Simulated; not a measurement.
# The false plateau in GW convergence: Cs2AgBiBr6 (Fm-3m)

Wanted: the G0W0 gap of Cs2AgBiBr6 (Fm-3m) over a grid of bands and cutoffs.

Main program and level: unnamed code; G0W0 on PBE, plane waves, PAW; PAW set soft_1.

This is a report of a sequence of runs, with most program output left out.

In doubt: one-shot GW on d or f shells is unsure, so the values of those runs are not to be relied on.

**1. Starting point**

The structure is cubic, space group Fm-3m (No. 225). The conventional cell has a = 11.488 Å, b = 11.488 Å, c = 11.488 Å, α = 90.00°, β = 90.00°, γ = 90.00°. Nearest to Cs lie 12 Br at 4.06 Å. Ag has 6 Br at 2.86 Å nearest. Nearest to Bi lie 6 Br at 2.88 Å. Nearest to Br lie 1 Ag at 2.86 Å and 1 Bi at 2.88 Å and 4 Cs at 4.06 Å. Farther neighbours and most contacts between anions are not listed.

Structure file:

```cif
data_structure
_symmetry_space_group_name_H-M 'P 1'
_symmetry_Int_Tables_number 1
_cell_length_a 8.1235
_cell_length_b 8.1235
_cell_length_c 8.1235
_cell_angle_alpha 60.000
_cell_angle_beta 60.000
_cell_angle_gamma 60.000
_cell_volume 379.06
loop_
_atom_site_label
_atom_site_type_symbol
_atom_site_fract_x
_atom_site_fract_y
_atom_site_fract_z
_atom_site_occupancy
Cs1 Cs 0.75000 0.75000 0.75000 1
Cs2 Cs 0.25000 0.25000 0.25000 1
Ag3 Ag 0.50000 0.50000 0.50000 1
Bi4 Bi 0.00000 0.00000 0.00000 1
Br5 Br 0.74919 0.25081 0.25081 1
Br6 Br 0.25081 0.25081 0.74919 1
Br7 Br 0.25081 0.74919 0.74919 1
Br8 Br 0.25081 0.74919 0.25081 1
Br9 Br 0.74919 0.25081 0.74919 1
Br10 Br 0.74919 0.74919 0.25081 1
```

The cell and positions are those that the Materials Project relaxed with its own functionals (PBE, PBE+U or r2SCAN), kept fixed. Spin-orbit coupling is left out unless a step names it.

**2. 304 empty bands, screening to 50 eV**

Now the one-shot GW correction: screening in the RPA, then the self-energy of the levels asked for. This step takes PAW set soft_1 files.

Contents of input.yaml:

```yaml
crystal:
  lattice:
    - [0.0, 5.744148, 5.744148]
    - [5.744148, 0.0, 5.744148]
    - [5.744148, 5.744148, 0.0]
  atoms:
    - { symbol: Cs, position: [0.75, 0.75, 0.75] }
    - { symbol: Cs, position: [0.25, 0.25, 0.25] }
    - { symbol: Ag, position: [0.5, 0.5, 0.5] }
    - { symbol: Bi, position: [0.0, 0.0, 0.0] }
    - { symbol: Br, position: [0.749194, 0.250806, 0.250806] }
    - { symbol: Br, position: [0.250806, 0.250806, 0.749194] }
    - { symbol: Br, position: [0.250806, 0.749194, 0.749194] }
    - { symbol: Br, position: [0.250806, 0.749194, 0.250806] }
    - { symbol: Br, position: [0.749194, 0.250806, 0.749194] }
    - { symbol: Br, position: [0.749194, 0.749194, 0.250806] }
kpoints:
  mp_grid: { grid: [2, 2, 2] }
hamiltonian:
  xc: pbe
  pseudopotentials: { kind: paw, paw: { folder: soft_1 } }
scf:
  occupations: { method: fixed }
gw:
  n_empty_bands: 304
  ecut_chi: 50
  qp_bands: [v3, c3]
  qp_kpoints: band_edges
  screening: { model: contour_deformation }
```

Started as:

```console
> dft run input.yaml --threads 4 --pin off --max-ram 138240MiB --backend cuda --events-out ev --progress --plain --runs-dir out --devices 1 --max-vram 26GiB
```

Elapsed: 12 s, on 1 × NVIDIA H100 80GB HBM3 (shared by 3 runs) with 4 threads of AMD EPYC 7R13 (Zen 3), shared host; peak memory 1.4 GiB.

This step gave:

- bands summed: 351
- RPA ε∞ on this mesh (eigenvalues): 5.583, 5.583, 5.583
- plane waves in the screening matrix: 307
- q-points in the mesh: 8
- G0W0 gap on the mesh: 2.251 eV
- k of the valence top: 0, -0.5, -0.5
- k of the conduction bottom: 0, 0, -0.5
- starting gap on the mesh: 1.313 eV
- Z at the valence top: 0.7537
- Z at the conduction bottom: 0.7780
- least direct G0W0 gap on the computed points: 3.614 eV

The gap on the mesh goes from 1.31 eV to 2.25 eV, a correction of +0.94 eV. Between the two edge states, bare exchange in place of the xc potential would open the gap by 6.87 eV, and correlation takes back 5.94 eV.

**3. 1581 empty bands, screening to 50 eV**

input.yaml: that of step 2 with these lines changed.

```diff
@@ -24,3 +24,3 @@
 gw:
-  n_empty_bands: 304
+  n_empty_bands: 1581
   ecut_chi: 50
```

Wall time 17 s (1 × NVIDIA H100 80GB HBM3 (shared by 3 runs) with 4 threads); peak memory 2.6 GiB.

This step gave:

```
bands summed                                 : 1628
RPA ε∞ on this mesh (eigenvalues)            : 5.589, 5.589, 5.589
plane waves in the screening matrix          : 307
G0W0 gap on the mesh                         : 2.247 eV
k of the valence top                         : 0, -0.5, -0.5
k of the conduction bottom                   : 0, 0, -0.5
starting gap on the mesh                     : 1.313 eV
least direct G0W0 gap on the computed points : 3.550 eV
```

Against the run with 2×2×2 mesh, 304 empty bands, screening to 50 eV, PAW set soft_1 files, the gap moves by −0.004 eV.

**4. 860 empty bands, screening to 100 eV**

Bands and screening cutoff are moved together, since each hides the error of the other.

input.yaml: that of step 3 with these lines changed.

```diff
@@ -24,4 +24,4 @@
 gw:
-  n_empty_bands: 1581
-  ecut_chi: 50
+  n_empty_bands: 860
+  ecut_chi: 100
   qp_bands: [v3, c3]
```

Wall time 24 s (1 × NVIDIA H100 80GB HBM3 (shared by 3 runs) with 4 threads); peak memory 2 GiB.

The G0W0 gap on the mesh is 2.297 eV.

**5. 304 empty bands, screening to 150 eV**

input.yaml: that of step 4 with these lines changed.

```diff
@@ -24,4 +24,4 @@
 gw:
-  n_empty_bands: 860
-  ecut_chi: 100
+  n_empty_bands: 304
+  ecut_chi: 150
   qp_bands: [v3, c3]
```

The job ended after 16 s (1 × NVIDIA H100 80GB HBM3 (shared by 3 runs) with 4 threads; peak memory 2.4 GiB; 23 s of CPU time).

The G0W0 gap on the mesh is 2.251 eV.

**6. 1581 empty bands, screening to 150 eV**

input.yaml: that of step 5 with these lines changed.

```diff
@@ -24,3 +24,3 @@
 gw:
-  n_empty_bands: 304
+  n_empty_bands: 1581
   ecut_chi: 150
```

It took 48 s on 1 × NVIDIA H100 80GB HBM3 (shared by 3 runs) with 4 threads; peak memory 3.1 GiB.

The G0W0 gap on the mesh is 2.360 eV.

**7. The grid**

Start PBE, 2×2×2 mesh. Times are wall times on 1 × NVIDIA H100 80GB HBM3 (shared by 3 runs) with 4 threads of AMD EPYC 7R13 (Zen 3), shared host, good to a factor of about two.

```csv
cutoff (eV),plane waves at q = 0,bands summed,gap (eV),Σc valence (eV),Σc conduction (eV),time
50,307,351,2.251,2.81,-3.13,12 s
50,307,1628,2.247,2.58,-3.36,17 s
100,869,907,2.297,2.47,-3.42,24 s
150,1591,351,2.251,2.83,-3.11,16 s
150,1591,1628,2.360,2.29,-3.53,48 s
```

**8. Summary of results**

| Quantity | Value |
| --- | --- |
| 351 bands, 50 eV | 2.251 eV |
| 1628 bands, 50 eV | 2.247 eV |
| 907 bands, 100 eV | 2.297 eV |
| 351 bands, 150 eV | 2.251 eV |
| 1628 bands, 150 eV | 2.360 eV |
| estimated limit along the diagonal | 2.44 eV |
| mesh and start | 2×2×2, PBE |

What this shows: At 50 eV, going from 351 to 1628 bands moves the gap by −0.004 eV. At 150 eV, going from 351 to 1628 bands moves the gap by +0.11 eV. At 351 bands, raising the cutoff from 50 to 150 eV moves it by −0.0003 eV. At 1628 bands, raising the cutoff from 50 to 150 eV moves it by +0.11 eV. Along the diagonal, where both rise together, the two highest rungs point to 2.44 eV. Gaps are over the mesh's points; an edge off the mesh would be missed. A low cutoff hides what high bands add, so a band series at one cutoff can look settled before the gap is. The 2×2×2 mesh is coarse for this cell (its supercell is 16 Å along the shortest edge). The RPA ε∞ on it, from the PBE start, is 5.52; such meshes misread the long-range screening, most where the gap is narrow. Where an edge is built on 6p states of lead, bismuth or thallium, scalar-relativistic gaps usually stand too wide, by a few tenths to over one eV. A d shell, filled or nearly so, lies near the gap. One-shot GW converges very slowly in bands there, not always from below, and on a semilocal start the gap tends to come out low; starts rich in exact exchange can overshoot instead. The many-body steps are scalar-relativistic: spin-orbit coupling is not in them.

[Paths, hosts, dates, memory and timing lines, banners, echoed tables and standing remarks are left out of the program output.]

[Logs are printed without paths, hosts, clocks, repeated set-up lines and the standing remarks that a program may print on its own settings, such as how far it seeks lower states.]

[Runs of the session that timed out or met a known fault of the program may be left out.]

[Cells called generated may have been cut or substituted from an entry of the Crystallography Open Database or the Materials Project.]

[Hosts, paths, dates, database ids (printed as entryN), source tags and the programs' standing remarks are cut or masked in the printed files.]
